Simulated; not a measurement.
## Al2O3 (R-3c): V_Al, q = −3

One charge state (−3) of a vacancy in Al2O3 (R-3c), run in a cell of 80 host atoms with 1 Al taken out.

Program: an electronic-structure code. Level of theory: plane-wave PAW DFT, PBEsol and r2SCAN; relaxation and single points of a defect supercell at fixed charge in a uniform background. Results are calculated unless marked as measured.

## Step 1: The starting structure

The cell holds 79 atoms: 31 Al and 48 O. Its edges and angles: a = 10.280 Å, b = 10.280 Å, c = 10.280 Å, α = 55.3°, β = 55.3°, γ = 55.3°. It derives from Al2O3 (space group R-3c). Nearest the centre at fractional (0.426, 0.426, 0.426): O25 at 1.86 Å, O19 at 1.86 Å, O48 at 1.86 Å, O17 at 1.97 Å, O24 at 1.97 Å, O46 at 1.97 Å, Al1 at 2.66 Å, Al32 at 2.80 Å. The cell carries charge −3.

Structure file:

```xyz
79
Lattice="4.7739 2.7562 8.6765 -4.7739 2.7562 8.6765 0.0000 -5.5124 8.6765" Properties=species:S:1:pos:R:3 pbc="T T T"
Al    0.0000    0.0000    8.4326
Al    0.0000    0.0000    1.9252
Al    0.0000    0.0000    4.5822
O     0.9268   -1.3781    5.4228
O     1.6569    0.1136    7.5920
O    -1.6569   -0.1136    5.4228
O     0.7301    1.4917    5.4228
O    -0.7301   -1.4917    7.5920
O    -0.9268    1.3781    7.5920
Al    0.0000   -2.7562   12.7708
Al    0.0000   -2.7562   15.4279
Al    0.0000   -2.7562    6.2634
Al    0.0000   -2.7562    8.9205
O     0.9268   -4.1343    9.7611
O     1.6569   -2.6426   11.9302
O    -1.6569   -2.8698    9.7611
O     0.7301   -1.2645    9.7611
O    -0.7301   -4.2479   11.9302
O    -0.9268   -1.3781   11.9302
Al   -2.3869    1.3781   12.7708
Al   -2.3869    1.3781   15.4279
Al   -2.3869    1.3781    6.2634
Al   -2.3869    1.3781    8.9205
O    -1.4601    0.0000    9.7611
O    -0.7301    1.4917   11.9302
O    -4.0438    1.2645    9.7611
O    -1.6569    2.8698    9.7611
O    -3.1170   -0.1136   11.9302
O    -3.3137    2.7562   11.9302
Al   -2.3869   -1.3781   17.1091
Al   -2.3869   -1.3781   19.7662
Al   -2.3869   -1.3781   10.6017
Al   -2.3869   -1.3781   13.2588
O    -1.4601   -2.7562   14.0994
O    -0.7301   -1.2645   16.2685
O    -4.0438   -1.4917   14.0994
O    -1.6569    0.1136   14.0994
O    -3.1170   -2.8698   16.2685
O    -3.3137    0.0000   16.2685
Al    2.3869    1.3781   12.7708
Al    2.3869    1.3781   15.4279
Al    2.3869    1.3781    6.2634
Al    2.3869    1.3781    8.9205
O     3.3137    0.0000    9.7611
O     4.0438    1.4917   11.9302
O     0.7301    1.2645    9.7611
O     3.1170    2.8698    9.7611
O     1.6569   -0.1136   11.9302
O     1.4601    2.7562   11.9302
Al    2.3869   -1.3781   17.1091
Al    2.3869   -1.3781   19.7662
Al    2.3869   -1.3781   10.6017
Al    2.3869   -1.3781   13.2588
O     3.3137   -2.7562   14.0994
O     4.0438   -1.2645   16.2685
O     0.7301   -1.4917   14.0994
O     3.1170    0.1136   14.0994
O     1.6569   -2.8698   16.2685
O     1.4601    0.0000   16.2685
Al    0.0000    2.7562   17.1091
Al    0.0000    2.7562   19.7662
Al    0.0000    2.7562   10.6017
Al    0.0000    2.7562   13.2588
O     0.9268    1.3781   14.0994
O     1.6569    2.8698   16.2685
O    -1.6569    2.6426   14.0994
O     0.7301    4.2479   14.0994
O    -0.7301    1.2645   16.2685
O    -0.9268    4.1343   16.2685
Al    0.0000    0.0000   21.4474
Al    0.0000    0.0000   24.1045
Al    0.0000    0.0000   14.9400
Al    0.0000    0.0000   17.5970
O     0.9268   -1.3781   18.4376
O     1.6569    0.1136   20.6068
O    -1.6569   -0.1136   18.4376
O     0.7301    1.4917   18.4376
O    -0.7301   -1.4917   20.6068
O    -0.9268    1.3781   20.6068
```

Known beforehand: the electronic dielectric constant, (3.30, 3.30, 3.26), and the static one, (9.72, 9.72, 11.81), from a response run on this crystal (DFPT, PBEsol) at that run's own cell.

The cell's shortest repeat is 9.5 Å.

## Step 2: Relaxation, PBEsol

Each atom starts 0.05 Å or so off its site in a random direction: a symmetric start keeps its symmetry, and would miss off-centre moves and Jahn–Teller distortions. Forces are taken at one point at (¼, ¼, ¼). The cell holds 3 electrons more than the neutral one, with a uniform background that keeps it neutral on the whole.

Contents of qm3.relax/input.yaml:

```yaml
crystal:
  lattice:
    - [2.38693371, 1.37809682, 4.33826903]
    - [-2.38693371, 1.37809682, 4.33826903]
    - [0.0, -2.75619364, 4.33826903]
  atoms:
    - { symbol: Al, position: [0.64792089, 0.64792089, 0.64792089] }
    - { symbol: Al, position: [0.85207911, 0.85207911, 0.85207911] }
    - { symbol: Al, position: [0.14792089, 0.14792089, 0.14792089] }
    - { symbol: Al, position: [0.35207911, 0.35207911, 0.35207911] }
    - { symbol: O, position: [0.44414023, 0.05585977, 0.75] }
    - { symbol: O, position: [0.94414023, 0.25, 0.55585977] }
    - { symbol: O, position: [0.05585977, 0.75, 0.44414023] }
    - { symbol: O, position: [0.75, 0.44414023, 0.05585977] }
    - { symbol: O, position: [0.25, 0.55585977, 0.94414023] }
    - { symbol: O, position: [0.55585977, 0.94414023, 0.25] }
  supercell: [2, 2, 2]
  defects: [{ vacancy: 1 }]
total_charge: -3
basis:
  ecutwfc: 420
  xc_grid: 2
hamiltonian:
  xc: pbesol
kpoints:
  mp_grid: { grid: [1, 1, 1], shift: [0.25, 0.25, 0.25] }
scf:
  occupations: { method: fixed }
  max_iter: 60
output:
  forces: true
  charged_corrections: { epsilon: [3.3, 3.3, 3.26], static_epsilon: [9.72, 9.72, 11.81] }
relax:
  f_tol: 0.02
  max_steps: 80
  random_displacement: { amplitude: 0.05, seed: 9086 }
checkpoint:
  write: "../qm3.relax.run"
  compress: false
  write_wavefunctions: true
  write_every: 100000
```

Launch:

```bash
dft run input.yaml --threads 8 --pin off --max-ram 22609MiB --backend cpu --events-out ev --progress --plain --runs-dir out
```

Numbers of over 12 decimals in the logs are rounded to 6 here.

The program printed:

```text
[... repeated set-up lines and file paths are left out, and long positions are rounded to six places ...]
Engine: dft, aarch64-unknown-linux-gnu
Pseudopotentials: kind: paw
Pseudopotential: Al, paw, valence charge 3, recommended cutoff 420 eV (normal), Al.paw
Pseudopotential: O, paw, valence charge 6, recommended cutoff 420 eV (normal), O.paw
Functional definition: PBEsol
  exchange = pbesol_x
  correlation = pbesol_c
Crystal: 79 atoms, lattice volume = 684.980 Å³
Basis set: ecut = 420 eV, 13367 PW (Γ), exchange–correlation on 144×144×144 points (8 copies of the dense FFT grid, shifted against one another)
Bands: 271, of which v1, the nominal top of the filled ones, is band 192 counted from 1 (191 counted from 0)
Symmetry: 1 space group operations
k-points: 1
Non-local potential: Al, projectors of the file, l = 0: 2, l = 1: 2, l = 2: 1
Non-local potential: O, projectors of the file, l = 0: 2, l = 1: 2, l = 2: 1
PAW form: soft (Blöchl's): semilocal exchange-correlation on the pseudo side does not see the compensation charge
PAW frozen core: Al, regenerated for the run's functional, and the local potential with it (the file was generated under x = pbe(κ = 0.804, μ = 0.219515), c = pbe(β = 0.066725))
PAW frozen core: O, regenerated for the run's functional, and the local potential with it (the file was generated under x = pbe(κ = 0.804, μ = 0.219515), c = pbe(β = 0.066725))
PAW one-centre angular grid: Al, 110 points (default); XC on 64 Gauss nodes
PAW one-centre angular grid: O, 110 points (default); XC on 64 Gauss nodes
Initial density: superposition of atomic densities (neutral atoms scaled as one to the charged cell's electrons: chi_scale 0, normalization atom), corrected by the library's trained network
Initial wavefunctions: pseudopotential atomic-orbital guess
Functional: x = pbesol(κ = 0.804, μ = 0.123457), c = pbesol(β = 0.046)
SCF iter   1: F=—  HF=-43266.864831 eV  |F-HF|=—  |Δ(HF+E_count)|=         —  Δρ=3.33e-2  dr2=6.62e0  ethr=1.77e-3  ⟨swp⟩=6.0  Hψ=1059  notcnv=0  defer=77
preconditioner: auto → Resta (q_TF=auto, 2.477 Å⁻¹)  ε∞=3.6  [insulator: Δε(μ)=4.539 eV  Ē_g=17.156 eV  n_scr=174 (ndim 8)  ℏωp=27.8 eV  f_vac=0.001  ε∞_Penn≈3.6]
SCF iter   2: F=—  HF=-43264.885757 eV  |F-HF|=—  |Δ(HF+E_count)|=    1.98e0  Δρ=6.72e-3  dr2=3.47e-1  ethr=1.72e-3  ⟨swp⟩=2.0  Hψ=422  notcnv=0  defer=77
SCF iter   3: F=—  HF=-43264.804723 eV  |F-HF|=—  |Δ(HF+E_count)|=   8.10e-2  Δρ=3.10e-3  dr2=1.20e-1  ethr=9.03e-5  ⟨swp⟩=2.0  Hψ=307  notcnv=0  defer=77
SCF iter   4: F=—  HF=-43264.765743 eV  |F-HF|=—  |Δ(HF+E_count)|=   3.90e-2  Δρ=2.03e-3  dr2=2.03e-2  ethr=3.12e-5  ⟨swp⟩=3.0  Hψ=361  notcnv=0  defer=77
SCF iter   5: F=—  HF=-43264.760680 eV  |F-HF|=—  |Δ(HF+E_count)|=   5.06e-3  Δρ=4.46e-4  dr2=1.28e-3  ethr=5.29e-6  ⟨swp⟩=2.0  Hψ=430  notcnv=0  defer=77
SCF iter   6: F=—  HF=-43264.761226 eV  |F-HF|=—  |Δ(HF+E_count)|=   5.46e-4  Δρ=1.27e-4  dr2=7.64e-5  ethr=3.32e-7  ⟨swp⟩=3.0  Hψ=350  notcnv=0  defer=77
SCF iter   7: F=—  HF=-43264.761233 eV  |F-HF|=—  |Δ(HF+E_count)|=   7.18e-6  Δρ=6.88e-5  dr2=2.43e-5  ethr=2.60e-9  ⟨swp⟩=5.0  Hψ=908  notcnv=0
SCF iter   8: F=-43264.761230 eV  HF=-43264.761229 eV  |F-HF|=6.71e-7  |Δ(HF+E_count)|=   3.85e-6  Δρ=1.62e-5  dr2=1.23e-6  ethr=2.60e-9  ⟨swp⟩=5.0  Hψ=812  notcnv=0
SCF 1 converged in 8 iterations: F = -43264.761230 eV  dr2 = 1.23e-6
  greatest PAW one-centre occupation: 0.862 electrons in one spin orbital (limit 2), on the O atom at site 18 (counted from 0), in its partial waves of l = 0
relax step   1: F+E_penalty+E_count = -43264.76122999 eV  Δ(F+E_penalty+E_count) = +0.000e0 eV  max|allowed force component| = 4.488e0 eV/Å  Δτ_max = 0.0000 Å  (8 SCF iters, dr2 threshold 1.00e-5 eV, accepted)
[... the SCF cycles and remarks between the steps are left out from here to the last step ...]
relax step   2: F+E_penalty+E_count = -43268.51927502 eV  Δ(F+E_penalty+E_count) = -3.758e0 eV  max|allowed force component| = 3.031e0 eV/Å  Δτ_max = 0.1441 Å  (6 SCF iters, dr2 threshold 1.00e-4 eV, accepted)
relax step   3: F+E_penalty+E_count = -43270.19203179 eV  Δ(F+E_penalty+E_count) = -1.673e0 eV  max|allowed force component| = 4.242e-1 eV/Å  Δτ_max = 0.1714 Å  (6 SCF iters, dr2 threshold 1.00e-4 eV, accepted)
relax step   4: F+E_penalty+E_count = -43270.26633702 eV  Δ(F+E_penalty+E_count) = -7.431e-2 eV  max|allowed force component| = 2.196e-2 eV/Å  Δτ_max = 0.0212 Å  (5 SCF iters, dr2 threshold 1.12e-5 eV, accepted)
SCF iter   1: F=—  HF=-43270.266057 eV  |F-HF|=—  |Δ(HF+E_count)|=         —  Δρ=1.29e-4  dr2=1.02e-4  ethr=3.92e-7  ⟨swp⟩=4.0  Hψ=530  notcnv=0  defer=77
SCF iter   2: F=—  HF=-43270.266038 eV  |F-HF|=—  |Δ(HF+E_count)|=   1.96e-5  Δρ=6.35e-5  dr2=2.55e-5  ethr=2.67e-8  ⟨swp⟩=3.0  Hψ=426  notcnv=0  defer=77
SCF iter   3: F=—  HF=-43270.266578 eV  |F-HF|=—  |Δ(HF+E_count)|=   5.40e-4  Δρ=2.81e-5  dr2=4.02e-6  ethr=6.64e-9  ⟨swp⟩=2.0  Hψ=345  notcnv=0  defer=73
SCF iter   4: F=—  HF=-43270.266577 eV  |F-HF|=—  |Δ(HF+E_count)|=   9.37e-7  Δρ=5.40e-6  dr2=1.71e-7  ethr=1.05e-9  ⟨swp⟩=2.0  Hψ=357  notcnv=0  defer=73
SCF iter   5: F=-43270.266577 eV  HF=-43270.266577 eV  |F-HF|=1.62e-8  |Δ(HF+E_count)|=  4.73e-10  Δρ=2.19e-6  dr2=2.38e-8  ethr=2.60e-11  ⟨swp⟩=4.0  Hψ=773  notcnv=0
SCF 5 converged in 5 iterations: F = -43270.266577 eV  dr2 = 2.38e-8
relax step   5: F+E_penalty+E_count = -43270.26657696 eV  Δ(F+E_penalty+E_count) = -2.399e-4 eV  max|allowed force component| = 2.012e-3 eV/Å  Δτ_max = 0.0017 Å  (5 SCF iters, accepted)
NSCF: frozen V_eff on 1 k-points
the band table was solved once a step of the walk had ended and its energy, with any forces and stress, was formed, with the checks that follow a solve (1418 applications of the Hamiltonian). They found nothing against the state; [...]
SCF converged after 5 iterations
Free energy (F): -43270.266577 eV
Harris-Foulkes:  -43270.266577 eV  (|F-HF|=1.62e-8)
Internal energy: -43270.266577 eV  (E = F + TS)
E sigma→0 (E₀):  -43270.266577 eV
Fermi energy:    8.091380 eV
--- Per-component energies (eV) ---
  E_band       = 386.269310
  E_kinetic    = 9447.286324
  E_local      = -16084.992693  (includes V_loc(G=0)·N_el)
  E_nonlocal   = 2614.511361
  E_hartree    = 5911.506303
  E_xc         = -4833.427629
  E_vxc        = -5545.134198  (∫ρ·V_xc dr)
  E_paw        = -21446.801624  (= ΣΔE_a)
  E_vpaw       = -1868.543723  (= ΣTr[D̂ρ^β])
  E_aug_tail   = 0.121466  (compensation charges beyond the density's cutoff)
  E_ewald      = -18880.757214
  E_core_change = 2.287129  (= ΣΔE_core)
  E_smearing   = -0.000000  (= −TS)
  E_closure    = 0.000000  (closes the sum)
  E_deformation_potential = -54.651152  (in the stress; not in F)
  Σ components = -43270.266577   (vs F -43270.266577, Δ=0.00e0)
--- Forces (eV/Å), atoms counted from 1 ---
  atom   1  Al     0.00024557    -0.00013395     0.00051408
  atom   2  Al     0.00005092     0.00001876    -0.00082230
  [... 14 atoms left out ...]
  atom  17  O     -0.00119938     0.00033359     0.00071512
  [... 1 atom left out ...]
  atom  19  O      0.00031972     0.00129505    -0.00049289
  [... 4 atoms left out ...]
  atom  24  O      0.00072743     0.00095479     0.00037319
  atom  25  O      0.00015113    -0.00065858    -0.00188518
  [... 6 atoms left out ...]
  atom  32  Al    -0.00117638    -0.00126554     0.00035645
  [... 13 atoms left out ...]
  atom  46  O      0.00027995    -0.00167416     0.00017338
  [... 1 atom left out ...]
  atom  48  O     -0.00067623    -0.00044236    -0.00106400
  [... 3 atoms left out ...]
  atom  52  Al     0.00174408     0.00015171     0.00021538
  [... 9 atoms left out ...]
  atom  62  Al    -0.00071373     0.00201152    -0.00022814
  [... 17 atoms left out ...]
  max |Σ_I F_I| component: 1.47e-5 eV/Å
--- Charged-cell corrections in eV (Makov–Payne, q = -3.000 e, ε = [9.720, 9.720, 11.810]) ---
  F (periodic)     = -43270.266577  (uncorrected; the corrections below are reported, never added to it)
  E_corr1          = +2.046970  (monopole, q²α_M/2ε̄L, of the cell on which ε is isotropic)
  F Makov-Payne    = -43268.219607  (F + E_corr1; no measured alignment; for a localised charge, not one spread in a band: unchecked)
  no potential alignment in this run, which stands beside a crystal: run the host's input off dft write-host-input, and read the two finished runs by dft place-levels (neither reads a slab, a wire or a sheet, whose cell leaves a vacuum)
--- Band table (eV) ---
  k-point 0: bands = ["-11.8599", "-11.3196", "-10.9386", "-10.9222", [... 263 left out ...] "20.3231", "20.3354", "20.3913", "20.4305"]
--- Relaxed structure (5 steps of the walk, 5 accepted, 0 SCFs on fresh bases) ---
  F+E_penalty+E_count = -43270.26657696 eV   max|allowed force component| = 2.012e-3 eV/Å
  atoms:
    - { symbol: Al, position: [0.332698, 0.331506, 0.332295] }
    - { symbol: Al, position: [0.074745, 0.073552, 0.074346] }
    [... 14 atoms left out ...]
    - { symbol: O, position: [0.369586, 0.208023, 0.533735] }
    [... 1 atom left out ...]
    - { symbol: O, position: [0.264667, 0.476825, 0.639608] }
    [... 4 atoms left out ...]
    - { symbol: O, position: [0.209222, 0.532945, 0.369181] }
    - { symbol: O, position: [0.478035, 0.638803, 0.264281] }
    [... 6 atoms left out ...]
    - { symbol: Al, position: [0.096755, 0.563360, 0.564883] }
    [... 13 atoms left out ...]
    - { symbol: O, position: [0.534141, 0.368394, 0.208813] }
    [... 1 atom left out ...]
    - { symbol: O, position: [0.640002, 0.263487, 0.477619] }
    [... 3 atoms left out ...]
    - { symbol: Al, position: [0.565284, 0.095565, 0.564156] }
    [... 9 atoms left out ...]
    - { symbol: Al, position: [0.564558, 0.564091, 0.096363] }
    [... 17 atoms left out ...]
```

Elapsed: 25 s, on 8 threads of Arm Neoverse V2, shared host; peak memory 1.4 GiB.

Relaxation path:

```
step  energy less that of the first step (eV)  largest force component (eV/Å)
   1                                   0.0000                          4.4877
   2                                  -3.7580                          3.0313
   3                                  -5.4308                          0.4242
   4                                  -5.5051                          0.0220
   5                                  -5.5053                          0.0020
```

The atoms that moved most (Å, from the sites as typed, ahead of the random displacement, the mean shift of all atoms taken out):

```csv
atom,dx,dy,dz,length
Al1,0.000,0.000,0.214,0.214
Al62,-0.003,-0.176,0.028,0.178
Al52,-0.150,0.091,0.028,0.178
Al32,0.154,0.085,0.028,0.178
O46,0.055,0.073,-0.118,0.149
O17,0.036,-0.085,-0.118,0.149
O24,-0.091,0.012,-0.118,0.149
O19,-0.092,-0.103,0.054,0.148
```

The largest force component ends at 0.0020 eV/Å, within the tolerance of 0.02 eV/Å. The energy fell by 5.51 eV, counted from the randomly displaced start.

Neighbours of the ideal centre at the end:

| atom | distance (Å) |
| --- | --- |
| O25 | 2.004 |
| O19 | 2.005 |
| O48 | 2.012 |
| O24 | 2.117 |
| O46 | 2.123 |
| O17 | 2.124 |
| Al1 | 2.443 |
| Al32 | 2.617 |
| Al62 | 2.620 |
| Al52 | 2.627 |

[end of part 1 of 2]

[Logs are printed without paths, hosts, clocks, repeated set-up lines and the standing remarks that a program may print on its own settings, such as how far it seeks lower states.]

[Hosts, paths, dates, database ids (printed as entryN), source tags and the programs' standing remarks are cut or masked in the printed files.]

[A defect's name tells the site on which it was built; relaxed atoms can leave that site.]

[For some hosts the program warned that the k-mesh of the response run may be too coarse for force constants and the static dielectric constant; such warnings are not shown here.]
